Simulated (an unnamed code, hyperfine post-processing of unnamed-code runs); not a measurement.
# Reading the 7Li spectrum of LiFeSi2O6 (Pyroxene-ideal)

Calculated values: DFT, PBEsol+U, plane-wave PAW, default files (PAW set soft_2), collinear spin, scalar-relativistic (unnamed code), contact and point-dipole shifts scaled to 298 K with Θ = 0 K (a pure Curie law); spin-only moments, above the ordering temperature.

```xyz
20
Lattice="4.8475 -4.4595 0.0000 4.8475 4.4595 0.0000 -1.8368 0.0000 4.8102" Properties=species:S:1:pos:R:3 pbc="T T T"
Fe    4.3883   -3.5087    1.2026
Fe    3.4699    3.5087    3.6077
Si    2.4306   -0.8054    1.2653
Si    6.3460   -0.8054    1.1398
Si    5.4276    0.8054    3.5450
Si    1.5121    0.8054    3.6704
O     3.4301   -0.1659    0.1590
O     5.3465   -0.1659    2.2461
O     4.4281    0.1659    4.6513
O     2.5116    0.1659    2.5641
O     2.9581   -2.2760    1.6676
O     5.8185   -2.2760    0.7375
O     4.9001    2.2760    3.1426
O     2.0396    2.2760    4.0727
O     0.8749   -0.7409    0.7228
O     7.9017   -0.7409    1.6823
O     6.9833    0.7409    4.0874
O    -0.0435    0.7409    3.1279
Li    4.3883    2.3005    1.2026
Li    3.4699   -2.3005    3.6077
```

7Li MAS at 9.4 T (155.6 MHz), 40 kHz, 298 K; contact and dipolar shift alone, no orbital or quadrupolar part; lines under 1.5 % of the strongest are left out. Lines of the NMR spectrum (strongest = 100):

```
position (ppm)  intensity
       -2094.2        2.3
       -1837.1        6.5
       -1579.9         16
       -1322.8         31
       -1065.6         47
        -808.5         54
        -551.3         42
        -294.2         40
         -37.0         56
         220.1         56
         477.2         52
         734.4         84
         991.5        100
        1248.7         95
        1505.8         78
        1763.0         62
        2020.1         75
        2277.3         56
        2534.4         30
        2791.6         12
        3048.7        4.2
```

**Question.** Which lines are isotropic ones rather than spinning sidebands, and which Li atoms give them?

Sidebands are spaced by 257 ppm (the spinning rate over the resonance of 155.6 MHz). An isotropic line need not be the tallest: it is the area-weighted centre of its own family of sidebands, and the one that stays put when the rate is changed. Isotropic shifts: 734 ppm for atom 19 and the 1 atom equivalent to it (3 Fe through links of 91 to 95° (6)), reduced anisotropy -2399 ppm.

The run (unnamed code, SCF and fields at the nuclei, PBEsol+U, spin-polarised, LiFeSi2O6, 20 atoms, k-mesh 4×4×5, cutoff 420 eV) took 41 s on 4 threads of Arm Neoverse V2, shared host.

[Logs are printed without paths, hosts, clocks, repeated set-up lines and the standing remarks that a program may print on its own settings, such as how far it seeks lower states.]

[Hosts, paths, dates, database ids (printed as entryN), source tags and the programs' standing remarks are cut or masked in the printed files.]
